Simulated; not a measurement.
# NaTbS2: spectral function in the small cell's zone, part 2 of 2

Wanted: the spectral function A(k,E) of NaTbS2 along the parent's path. Spin–orbit coupling is left out of the bands unless a step names it.

DFT, LDA+U, plane-wave PAW, default files, scalar-relativistic.

So far: Set-up; Unfolding onto the small cell.

In doubt: a part-filled 4f shell, where there is one, can sit in one of many states, so energies may not be the lowest and differences between runs may mislead; derivatives with an open 4f shell can jump between states, which bears on forces and vibrations.

## Step 2: Unfolding onto the small cell (continued)

The DOS has structure finer than the step of the table below, so its rows give means over 1 eV, whole bins alone (the curve runs from -23.9 to 5.21 eV). Peaks (eV: height): total -22.4: 60, -7.4: 28.5, -7.2: 20.7, 3.3: 20.6; S 3p -2.8: 2.68, -2.4: 3.90, -1.7: 5.89, -0.8: 4.90; Tb 4f -7.4: 28.1, -7.2: 20.6, 3.0: 14.5, 3.3: 18.9; S 3s -10.7: 8.00; Tb 5d -1.7: 1.69, 2.9: 1.77, 3.5: 1.50, 4.9: 2.77.

* holds the states left over by the projection beside any projected weight of its own, shared among the starred shells. Table of DOS by E, zero at the valence-band maximum; means over each step; 7 of 11 lines; values in states/eV/cell:

```tsv
E (eV)	total	S 3p	Tb 4f	S 3s	Tb 5d	Tb 6s	Na 3s
-23	0	0	0	0	0	0	0
-22	9.00	0.0365	4.3e-4	0.0129	0.0135	0.00460	0.00341
-21	0.284	0.00497	0	0.00447	0.00190	8.8e-4	3.9e-4
-20	2.72	0.0342	1.6e-4	0.0144	0.0106	0.00383	0.00301
-19	0	0	0	0	0	0	0
-18	0	0	0	0	0	0	0
-17	0	0	0	0	0	0	0
-16	0	0	0	0	0	0	0
-15	0	0	0	0	0	0	0
-14	0	0	0	0	0	0	0
-13	0	0	0	0	0	0	0
-12	0.0324	7.8e-5	3.1e-5	0.0195	2.1e-4	0.00855	0.00394
-11	3.92	0.00523	0.0397	3.03	0.481	0.205	0.0990
-10	0.0487	4.6e-5	3.2e-4	0.0443	0.00166	4.3e-4	6.1e-4
-9	0	0	0	0	0	0	0
-8	0	0	0	0	0	0	0
-7	6.00	0.00232	5.94	0.0269	0.00403	0.00176	0.00150
-6	1.000	3.7e-5	0.996	5.3e-5	1.4e-5	6.3e-6	7.7e-6
-5	0	0	0	0	0	0	0
-4	0.00805	0.00474	0	4.8e-5	0.00211	8.5e-4	2.7e-4
-3	3.32	1.53	0.998	0.0340	0.459	0.174	0.0999
-2	4.75	3.59	0.0173	0.0462	0.895	0.0645	0.0718
-1	4.31	3.75	0.0552	0.0424	0.335	0.0227	0.0249
0	0.614	0.570	0.0131	0.00132	0.0192	9.9e-4	0.00242
1	0	0	0	0	0	0	0
2	0.281	0.0384	0.00383	0.00168	0.205	0.00936	0.0113
3	7.35	0.261	5.60	0.0172	1.28	0.0533	0.0528
4	2.32	0.257	0.261	0.0708	1.41	0.0617	0.152
```

Sums over each group's atoms; a table of it gives point samples, which can step over narrow peaks. DOS of the group against E, zero at the valence-band maximum; 7 of 8 lines; values in states/eV:

```tsv
E (eV)	S2: S 3p	Tb1: Tb 4f	S2: S 3s	Tb1: Tb 5d	Tb1: Tb 6s	Na4: Na 3s	Tb1: Tb 5p
-23	0	0	0	0	0	0	0
-22	0.0320	5.8e-4	0.00156	0.00703	0.00184	4.2e-4	4.89
-21	0	0	0	0	0	0	0
-20	0	0	0	0	0	0	0
-19	0	0	0	0	0	0	0
-18	0	0	0	0	0	0	0
-17	0	0	0	0	0	0	0
-16	0	0	0	0	0	0	0
-15	0	0	0	0	0	0	0
-14	0	0	0	0	0	0	0
-13	0	0	0	0	0	0	0
-12	0	0	0	0	0	0	0
-11	0.00682	0.0293	2.98	0.606	0.282	0.112	0
-10	0	0	0	0	0	0	0
-9	0	0	0	0	0	0	0
-8	0	0	0	0	0	0	0
-7	0	0	0	0	0	0	0
-6	0	0	0	0	0	0	0
-5	0	0	0	0	0	0	0
-4	0	0	0	0	0	0	0
-3	1.84	1.22	0.0402	0.614	0.242	0.106	0
-2	2.41	0.0118	0.0299	0.680	0.0358	0.0373	0
-1	4.20	0.0611	0.0403	0.281	0.0278	0.0404	0
0	0.135	6.9e-5	5.7e-5	0.00175	5.3e-5	1.9e-4	0
1	0	0	0	0	0	0	0
2	0.0167	1.9e-5	6.4e-4	0.0975	0.00399	0.00585	0
3	0.309	8.45	0.0273	1.64	0.0582	0.0656	0
4	0.267	0.126	0.0619	1.50	0.0590	0.151	0
5	0.291	0.0227	0.183	2.06	0.130	0.278	0
```

Simulated valence spectra by photon energy, shown to 13 eV, since a deeper line would dwarf them at some energies; the 100 % can be that line's tail at the edge; this run's widths, added to any smearing of the DOS itself: Gaussian 0.45 eV, Lorentzian 0.1 eV plus 0.05 an eV of depth. Table of intensity by binding energy, zero at the valence-band maximum; values in % of the maximum within 13 eV:

```tsv
binding energy (eV)	21.2 eV	60 eV	900 eV	1486.7 eV	9251.7 eV
-1	1.06	0.564	0.287	0.331	0.795
0	9.53	3.21	1.15	1.35	2.33
1	74.4	21.7	6.84	8.43	15.8
2	78.3	19.9	6.88	8.98	20.5
3	46.5	30.8	23.9	25.2	24.9
4	3.15	2.40	1.79	1.91	2.56
5	1.18	2.75	2.45	2.53	2.48
6	2.53	15.6	15.4	15.4	8.73
7	9.39	66.4	66.3	66.3	33.5
8	2.85	19.8	19.5	19.6	12.2
9	0.545	3.88	3.39	3.72	7.05
10	-	4.65	3.13	4.63	24.6
11	-	13.1	7.97	13.7	89.9
12	-	2.52	1.47	2.32	14.6
```

Maxima picked by a test of local sharpness, so broad peaks and shoulders can be missing; peaks within 0.45 eV of a curve's cut are left out. Valence peaks, by row:

```tsv
photon energy (eV)	binding energy (eV)	height (% of the maximum within 13 eV)	main shell	its share (%)
21.2	7.317	14.03	Tb 4f	96.8
21.2	1.667	100	S 3p	63.16
60	22.37	116.3	Na 2p	90.92
60	10.82	14.62	S 3s	79.18
60	7.317	100	Tb 4f	99.39
60	2.867	34.84	Tb 4f	66.72
60	1.617	24.48	S 3p	79.5
900	22.27	14.47	Na 2p	51.73
900	20.42	8.331	Tb 5p	89.22
900	10.77	8.943	S 3s	78.01
900	7.317	100	Tb 4f	99.76
900	2.867	26.76	Tb 4f	87.18
900	1.667	7.837	S 3p	62.44
1487	22.22	24.03	Tb 5p	69.44
1487	20.42	18.69	Tb 5p	94.97
1487	10.82	15.3	S 3s	82.64
1487	7.317	100	Tb 4f	99.57
1487	2.867	28.22	Tb 4f	82.53
1487	1.667	10.47	S 3p	55.67
9252	22.17	271.7	Tb 5p	97.69
9252	20.37	281.5	Tb 5p	99.51
9252	10.82	100	S 3s	90.4
9252	7.317	50.02	Tb 4f	93.19
9252	2.817	27.62	Tb 4f	38.29
9252	1.667	24.61	Tb 5d	50.08
```

The intensity has structure finer than the step of the table below, so its rows give means over 2 eV, whole bins alone (the curve runs from -23.9 to 1.41 eV). Peaks (eV: height): S K-beta -1.4: 99.9; S K-beta, E along x -1.6: 101; S K-beta, E along y -1.6: 101; S K-beta, E along z -1.2: 104; S L2,3 -10.8: 99.9.

Shapes are the site's partial DOS without matrix elements, which overweights lines from ligand s bands. The intensity by emission energy less the core level's binding energy, zero at the valence-band maximum; means over each step; values in % of the unpolarised maximum:

```tsv
emission energy less the core level's binding energy (eV)	S K-beta	S K-beta, E along x	S K-beta, E along y	S K-beta, E along z	S L2,3
-22	0.509	0.524	0.524	0.478	0.375
-20	0.490	0.517	0.517	0.436	0.453
-18	0.199	0.205	0.205	0.187	0.300
-16	0.183	0.185	0.185	0.180	0.532
-14	0.230	0.230	0.230	0.228	1.52
-12	0.347	0.345	0.345	0.350	23.4
-10	0.522	0.524	0.524	0.517	39.6
-8	0.887	0.893	0.893	0.877	2.39
-6	2.06	2.08	2.08	2.02	0.720
-4	15.0	15.3	15.3	14.4	0.585
-2	82.2	82.8	82.8	80.9	2.25
0	40.0	38.4	38.4	43.1	0.498
```

Window up to 5.2 eV. Shell moments, by row:

```tsv
element	shell	occupied states an atom	centre of occupied part (eV)	rms width of occupied part (eV)	centre up to the window's top (eV)	rms width up to the window's top (eV)
Tb	6s	0.4885	-6.696	4.691	-3.397	6.33
Tb	5p	5.859	-21.27	0.9085	-21.27	0.9085
Tb	6p*	0.1868	-4.666	4.204	-0.09977	5.346
Tb	5d	2.223	-4.166	4.133	1.202	4.567
Tb	4f	8.06	-6.589	1.592	-2.455	4.987
S	3s	1.638	-10.57	2.033	-9.574	4.23
S	3p	4.766	-1.782	1.93	-1.35	2.396
Na	3s	0.3112	-5.675	4.706	0.1561	5.822
Na	2p	5.986	-22.37	0.01049	-22.37	0.01049
Na	3p*	0.07195	-3.393	3.306	2.159	3.846
```

Recipe: projected DOS times atomic cross section and asymmetry factor (unpolarised light, 54.7° from the beam), occupied states only, Fermi edge at 77 K, a Lorentzian width of 0.1 eV growing by 0.05 eV per eV of binding energy, and a resolution of 0.45 eV. Curves are cut 10 eV under the photon energy, above any shell that the free atom's threshold puts out of reach, or at the lower edge of the window: 9.7 eV at 21.2 eV, 23.9 eV at 60 eV, 23.9 eV at 900 eV, 23.9 eV at 1486.7 eV and 23.9 eV at 9251.7 eV. A star in tables and legends marks shells that hold the states left over by the projection (0.3 % of the filled ones), a stand-in for orbitals that the files don't project on. Matrix elements of the solid and inelastic losses aren't modelled, nor non-dipole terms, which matter above 3 keV.

Share of each shell in the spectrum's area (%), by photon energy:

```tsv
shell	21.2 eV	60 eV	900 eV	1486.7 eV	9251.7 eV
Tb 5p	0.0	8.8	12.3	23.7	78.0
Tb 5d	27.2	1.7	1.7	2.7	2.3
Tb 4f	8.0	30.1	67.7	54.6	5.3
S 3s	0.0	3.7	5.0	7.3	10.9
S 3p	64.6	10.2	5.8	5.5	1.6
Na 2p	0.0	45.5	7.4	5.8	1.0
```

States with weight above 0.08 nearest the zero at Γ of the zone, within the window kept, -3.6 to 6.5 eV (levels that the program groups as degenerate share a row):

```tsv
E (eV)	weight, total	spin
-2.92	0.50	down
-1.86	0.28	up
-1.72	0.25	down
-0.31	0.86	down
-0.19	1.88	down
-0.10	0.88	up
0.00	1.90	up
3.10	1.33	up
3.19	0.51	down
3.21	1.03	down
```

States with weight above 0.08 nearest the zero at X of the zone, within the window kept, -3.6 to 6.5 eV (levels that the program groups as degenerate share a row):

```tsv
E (eV)	weight, total	spin
-1.67	0.10	up
-1.55	0.09	down
-1.43	0.15	up
-1.34	0.14	down
-0.91	0.91	down
-0.87	0.94	down
-0.84	0.92	up
-0.83	0.94	up
1.86	0.73	up
2.18	0.76	down
```

States with weight above 0.08 nearest the zero at U of the zone, within the window kept, -3.6 to 6.5 eV (levels that the program groups as degenerate share a row):

```tsv
E (eV)	weight, total	spin
-2.21	0.56	up
-2.15	0.61	down
-2.13	0.91	up
-2.04	0.90	down
-1.72	0.54	up
-1.61	0.55	down
-0.97	0.29	down
-0.96	0.32	up
-0.73	0.45	down
-0.68	0.45	up
```

States with weight above 0.08 nearest the zero at K of the zone, within the window kept, -3.6 to 6.5 eV (levels that the program groups as degenerate share a row):

```tsv
E (eV)	weight, total	spin
-2.35	0.68	up
-2.24	0.68	down
-2.15	0.94	up
-2.09	0.94	down
-1.78	0.51	up
-1.72	0.52	down
-1.37	0.14	up
-1.30	0.13	down
-0.88	0.70	up
-0.86	0.69	down
```

At this lattice the functional leaves a pressure of -3.5 GPa, which narrows the bands against the functional's own equilibrium.

## Step 3: Summary of results

```json
{
 "least gap of the main run, on its meshes and path": "1.86 eV",
 "valence top among the solved points": "0.00 eV, weight 0.95 at (0.00, 0.00, 0.00) of the small cell's zone",
 "conduction bottom among the solved points": "1.86 eV, weight 0.73 at (0.50, 0.00, 0.50) of the small cell's zone",
 "weight of the stored levels near the edges (6 eV each way at most) held by levels of under half a state": "26 %, in 12.7 levels a point",
 "strongest listed peak within 13 eV of the zero, at 1486.7 eV": "7.3 eV binding, mostly Tb 4f",
 "strongest listed peak within 13 eV of the zero, at 21.2 eV": "1.7 eV binding, mostly S 3p",
 "Tb 4f centre of the filled part": "-6.59 eV (8.1 states an atom)"
}
```

**Reading.** In NaTbS2, 26 % of the unfolded weight of the stored levels near the edges (6 eV each way at most) lies in levels of weight 0.8 or more, which follow one band of the small cell, and 26 % in levels under 0.5; close or degenerate levels can share a band's weight without a visible splitting, and the cell has a gap of 1.86 eV. At 21.2 eV the valence spectrum has its highest listed peak within 9.25 eV at 1.7 eV (S 3p). At 1486.7 eV the valence spectrum has its highest listed peaks within 13 eV at 2.9 eV (Tb 4f) and 7.3 eV (Tb 4f). The shell named is the one with most of the intensity, cross sections included, not always the one with most states there. The state is magnetic, reached from one typed start; no other magnetic start was tried. The structure comes from a computed Materials Project entry, not from a measurement. Band theory can't give the multiplets or the screened and unscreened peaks that open f shells show in photoemission, so the f part is a rough guide. Spin–orbit coupling is left out, which matters for the heavy atoms here. Semilocal Kohn–Sham gaps are too small. The small cell is a construct: the lattice that results if the sites told apart by the superstructure are taken as alike. No such crystal need exist. Point labels of the unfolded spectra are those of the small cell's ideal zone; band tables of other cells use their own zones, and a strained cell shifts the points a little. In an ordered cell, fractional weights come from the new period, which folds the small cell's bands onto each other and mixes them.

Run time: 20 s on 4 threads of Intel Xeon Platinum 8488C (Sapphire Rapids), shared host (SCF, states at listed k-points, bands and DOS, LDA+U, spin-polarised, NaTbS2, 4 atoms, k-mesh 8×8×8, cutoff 420 eV, dense mesh 10×10×10).

[Logs are printed without paths, hosts, clocks, repeated set-up lines and the standing remarks that a program may print on its own settings, such as how far it seeks lower states.]

[Hosts, paths, dates, database ids (printed as entryN), source tags and the programs' standing remarks are cut or masked in the printed files.]

[Maps of the electrostatic potential energy from the program leave out the sawtooth potential of an applied field or a dipole correction, so their vacuum need not be flat; work functions include it.]
